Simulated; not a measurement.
Entries from a set of simulations; values are calculated unless marked as measured.

```
! title: Ti2Sn3 (P2_1/c) as a reference phase
! method: plane-wave PAW DFT, r2SCAN; relaxation of a reference phase for chemical potentials; PAW set soft_1
! program: unnamed code
! settings: cutoff 500 eV, 4×6×7 k-mesh, smearing width 0.05 eV, PAW set soft 1
! cost: 1 run, 11 min in all on 4 threads of Arm Neoverse V1, shared host (the runs of this entry)
! formation energy from Ti (hcp) and Sn (alpha-Sn (diamond)): -0.309 eV/atom
! volume per atom, start and end: 20.98 and 20.96 Å³
! cell vectors at the end, lengths: 10.435, 7.023, 5.968 Å
CELL_PARAMETERS angstrom
10.43474 0.00000 -0.00586
0.00000 7.02326 0.00000
-1.70293 0.00000 5.71974
ATOMIC_POSITIONS crystal
Ti 0.66134 0.45273 0.58056
Ti 0.17369 0.24998 0.58699
Ti 0.82631 0.74998 0.91301
Ti 0.82631 0.75002 0.41301
Ti 0.66134 0.04727 0.08056
Ti 0.17369 0.25002 0.08699
Ti 0.33866 0.54727 0.41944
Ti 0.33866 0.95273 0.91944
Sn 0.94872 0.42869 0.72420
Sn 0.25741 0.92632 0.37888
Sn 0.94872 0.07131 0.22420
Sn 0.05128 0.92869 0.77580
Sn 0.54047 0.75014 0.77005
Sn 0.74259 0.07368 0.62112
Sn 0.25741 0.57368 0.87888
Sn 0.45953 0.25014 0.72995
Sn 0.05128 0.57131 0.27580
Sn 0.54047 0.74986 0.27005
Sn 0.45953 0.24986 0.22995
Sn 0.74259 0.42632 0.12112
```

[Logs are printed without paths, hosts, clocks, repeated set-up lines and the standing remarks that a program may print on its own settings, such as how far it seeks lower states.]

[Hosts, paths, dates, database ids (printed as entryN), source tags and the programs' standing remarks are cut or masked in the printed files.]
